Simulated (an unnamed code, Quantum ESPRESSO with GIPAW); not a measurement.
**77Se and 133Cs NMR of Cs2Se, calculated**

The task is to compute the NMR parameters of Cs2Se site by site.

Method: DFT, PBEsol, plane-wave PAW (pslibrary 1.0.0 recipes), scalar-relativistic, GIPAW; a patched development version of the program, in Quantum ESPRESSO with GIPAW 8.0dev (patched build).

Most raw output is cut from this account.

### Step 1. Starting point

The structure is hexagonal, space group P6_3/mmc (No. 194). Conventional cell: a = 6.071 Å, b = 6.071 Å, c = 8.214 Å, α = 90.00°, β = 90.00°, γ = 120.00°. Nearest to Cs lie 5 Se at 3.50 to 4.11 Å and 6 Cs at 4.06 Å. Cs has 6 Se at 4.06 Å and 8 Cs at 4.06 to 4.11 Å nearest. Se has 11 Cs at 3.50 to 4.11 Å nearest. Farther neighbours and most contacts between anions are not listed.

The cell is a computed entry of the Materials Project; it need not be the form that is stable at ambient conditions.

A relaxation of the atoms beforehand (unnamed code) moved none by more than 0.003 Å.

### Step 2. Self-consistent run

The shielding is a linear response of the occupied states, which this run provides. It is converged far beyond what an energy needs, since the response uses the wavefunctions themselves. No empty states are asked for: the response is solved without them. The mesh has a spacing of 0.24 Å⁻¹ at most. The PAW files were made with ld1.x from the pslibrary 1.0.0 recipes, with GIPAW reconstruction switched on (the recipe of Cs slightly mended, as the packaged one fails to give a sound file).

File scf.in:

```
&control
  calculation = 'scf'
  prefix = 'x'
  outdir = './tmp/'
  pseudo_dir = './'
/
&system
  ibrav = 0
  nat = 6
  ntyp = 2
  ecutwfc = 65
  ecutrho = 390
  nbnd = 34
/
&electrons
  conv_thr = 1.0d-10
  mixing_beta = 0.7
  electron_maxstep = 100
/
ATOMIC_SPECIES
  Cs 132.905 Cs.pbesol-spnd-kjpaw_psl.1.0.0-gipaw.UPF
  Se 78.971 Se.pbesol-dn-kjpaw_psl.1.0.0-gipaw.UPF
CELL_PARAMETERS angstrom
  6.07073618 -0.00000000 0.00000000
  -3.03536809 5.25741175 0.00000000
  0.00000000 0.00000000 8.21441100
ATOMIC_POSITIONS crystal
  Cs 0.33333333 0.66666667 0.75000000
  Cs 0.66666667 0.33333333 0.25000000
  Cs 0.00000000 0.00000000 0.50000000
  Cs 0.00000000 0.00000000 0.00000000
  Se 0.33333333 0.66666667 0.25000000
  Se 0.66666667 0.33333333 0.75000000
K_POINTS automatic
  5 5 4 0 0 0
```

Run with:

```console
> mpirun -np 4 pw.x -nk 4 -in scf.in > scf.out
```

It converged in 10 cycles to an estimated accuracy of 8e-11 Ry, on 15 irreducible k-points.

### Step 3. Shieldings

A uniform field breaks periodicity, so gipaw.x applies it as a wave of small q and takes the limit. It solves for the first-order states, builds the induced current and gets the field at each nucleus by Biot–Savart; the PAW spheres add what the smooth waves miss near the nuclei. pawproj makes the reconstruction use the PAW data sets' own projectors.

File nmr.in:

```
&inputgipaw
  job = 'nmr'
  prefix = 'x'
  tmp_dir = './tmp/'
  restart_mode = 'from_scratch'
  verbosity = 'low'
  q_gipaw = 0.01
  spline_ps = .true.
  conv_threshold = 1.0d-14
  use_nmr_macroscopic_shape = .false.
  pawproj(1) = .true.
  pawproj(2) = .true.
/
```

Run with:

```console
> mpirun -np 4 gipaw.x -in nmr.in > nmr.out
```

The f-sum rule is met to 0.0094 of 60.4 (0.02 %). Converged shieldings require that this miss be small, but a small miss does not prove them. gipaw.x warns that with these symmetry operations the susceptibility and the shape term are unreliable; the other terms are not touched.

From the symmetric part of each tensor, with principal values σ11 ≤ σ22 ≤ σ33: σ_iso is their mean, the span is σ33 − σ11 and the skew 3(σ_iso − σ22)/span. (gipaw.x prints an anisotropy in another convention.)

```tsv
site	atom no.	atoms in cell	σ_iso (ppm)	span (ppm)	skew
Cs(1)	1	2	4869	664	-1.00
Cs(2)	3	2	5324	73	1.00
Se	5	2	1158.0	225.5	-1.00
```

The macroscopic shape term is switched off. For a spherical sample the valence susceptibility of this run would add about 7 ppm to every site, a rough estimate, since the susceptibility converges slowly and lacks part of the PAW terms, above all in hexagonal and trigonal cells. Differences within the crystal don't depend on it, but shieldings of different compounds can't be compared to better than a few ppm without it.

An axis of order three or more runs through Cs(1), Cs(2) and Se, so two principal values coincide and the skew is ±1. In this run the largest span among the lighter atoms is that of Se (site symmetry -6m2), with principal values 1007.7, 1233.2 and 1233.2 ppm.

### Step 4. Quadrupolar couplings

133Cs has a quadrupole moment, which couples to the field gradient and broadens the lines. The gradient is a property of the ground-state density and needs no response; it is taken from a second code that counts the whole PAW charge. C_Q = eQV_zz/h, with Q = -0.00343 barn for 133Cs.

This step: DFT, PBEsol, plane-wave PAW, default files (PAW set soft_2), scalar-relativistic, field gradients (unnamed code), on the same atoms.

File input.yaml:

```yaml
crystal:
  lattice:
    - [6.0707361751, 0.0, 0.0]
    - [-3.0353680875, 5.2574117473, 0.0]
    - [0.0, 0.0, 8.214411]
  atoms:
    - { symbol: Cs, position: [0.3333333333, 0.6666666667, 0.75] }
    - { symbol: Cs, position: [0.6666666667, 0.3333333333, 0.25] }
    - { symbol: Cs, position: [0.0, 0.0, 0.5] }
    - { symbol: Cs, position: [0.0, 0.0, 0.0] }
    - { symbol: Se, position: [0.3333333333, 0.6666666667, 0.25] }
    - { symbol: Se, position: [0.6666666667, 0.3333333333, 0.75] }
kpoints:
  mp_grid: { grid: [5, 5, 4] }
scf:
  occupations: { method: fixed }
hamiltonian:
  xc: pbesol
output:
  forces: false
  stress: false
  efg: { quadrupole_moments_barn: { Cs: -0.00343 } }
```

Run with:

```console
> dft run input.yaml --threads 4 --pin off --max-ram 8192MiB --backend cpu --events-out ev --progress --plain --runs-dir out
```

The job ended after 2.3 s (4 threads; peak memory 0.91 GiB; 7.1 s of CPU time).

gipaw.x (job efg) gives them too; on PAW files it lacks the augmentation charge of neighbouring atoms. V_zz in 10²¹ V/m²:

```tsv
site	unnamed code	gipaw.x	η_Q, first	η_Q, second
Cs(1)	2.725	2.434	0.00	0.00
Cs(2)	6.945	6.454	0.00	0.00
Se	1.820	1.920	0.00	0.00
```

Among gradients over 0.05 the ratio is farthest from one on Cs(1), by 11 %; the first column is used below.

Among nuclei of half-integer spin the second-order effect is largest for 133Cs on Cs(2) (spin 7/2, C_Q -0.58 MHz): at 9.4 T it moves the centre of gravity of the MAS line by -0.30 ppm from δ_iso, and by a quarter of that at twice the field, by δ_Q = −(3/40)(C_Q/ν0)²(1 + η²/3)[I(I+1) − 3/4]/[I²(2I−1)²] × 10⁶ ppm with ν0 = 52.9 MHz.

### Step 5. From shieldings to shifts

Covalently bonded atoms count as neighbours within 1.18 times the sum of their radii. Otherwise a cation's neighbours lie within 1.2 times its shortest bond (1.3 for large cations, each anion's radius taken off where they differ), and an anion's are the cations that count it.

```tsv
site	atom no.	atoms in cell	surroundings	bonds (Å)	σ_iso (ppm)	C_Q (MHz)	η_Q
Cs(1)	1	2	CsSe5	3.50 to 4.11	4869	-0.23	0.00
Cs(2)	3	2	CsSe6	4.062	5324	-0.58	0.00
Se	5	2	bound to Cs11	3.50 to 4.11	1158.0	-	-
```

By surroundings the Cs shieldings are 5-coordinate: 4869; 6-coordinate: 5324 ppm.

Simulated spectrum: 77Se MAS at 12.5 kHz, 16.4 T (133.8 MHz), lines broadened by 3 ppm; the axis counts ppm from the isotropic position of Se, as −Δσ; rigid lattice, with dipolar and J couplings left out. Its lines over 1.5 % of the strongest:

```tsv
offset (ppm)	area
186.9	0.06
93.4	0.15
0.0	1.00
-93.4	0.24
-186.9	0.02
```

Spinning sidebands lie 93.4 ppm apart.

Simulated spectrum: 133Cs fast MAS, 14.1 T (79.3 MHz), central transition to second order, lines broadened by 6.5 ppm; the axis counts ppm from the isotropic position of Cs(2), as −Δσ; rigid lattice, with dipolar and J couplings and satellite transitions left out.

```tsv
offset (ppm)	intensity
499	0.00
482	0.00
465	0.02
455	1.00
448	0.10
433	0.00
416	0.00
399	0.00
384	0.00
367	0.00
350	0.00
334	0.00
317	0.00
301	0.00
284	0.00
268	0.00
251	0.00
234	0.00
219	0.00
202	0.00
185	0.00
170	0.00
153	0.00
136	0.00
119	0.00
103	0.00
86	0.00
70	0.00
54	0.00
37	0.00
20	0.01
5	0.24
0	0.98
-12	0.02
-29	0.00
-45	0.00
```

Most prominent maxima (ppm: height): 455: 1.00, 0: 0.98.

### Step 6. Outcome

```
77Se shielding without shape term  : 1158.0 ppm
133Cs shielding without shape term : 4869, 5324 ppm
133Cs size of C_Q                  : 0.23, 0.58 MHz
```

**Reading.** 77Se has one site (bound to Cs11), with isotropic shielding 1158.0 ppm (shape term left out). A shift needs a reference, δ = σ_ref − σ, fixed on measured compounds; for 77Se of this kind at this level too few were at hand, or they scattered too widely about a line, so none is given. No sound run at another cutoff or mesh is at hand, so convergence rests on the f-sum rule and on experience with these files. Spin-orbit coupling is missing, which matters for Cs; it can also move field gradients at such atoms, by some per cent and up to a factor of two. The scalar-relativistic files are used with non-relativistic response operators, which weighs most on the heavy atoms' own shieldings. This build of gipaw.x prints that it is not audited and that its numbers are no references by themselves. It also reports spline_ps as false although the input sets it; why was not traced. Without spin-orbit coupling, gradients at and beside the heavy atoms are unsure.

[Logs are printed without paths, hosts, clocks, repeated set-up lines and the standing remarks that a program may print on its own settings, such as how far it seeks lower states.]

[Hosts, paths, dates, database ids (printed as entryN), source tags and the programs' standing remarks are cut or masked in the printed files.]

[Where no reference line passes its bar on scatter, no shift is given, so a measured shift of this compound may stand uncompared.]
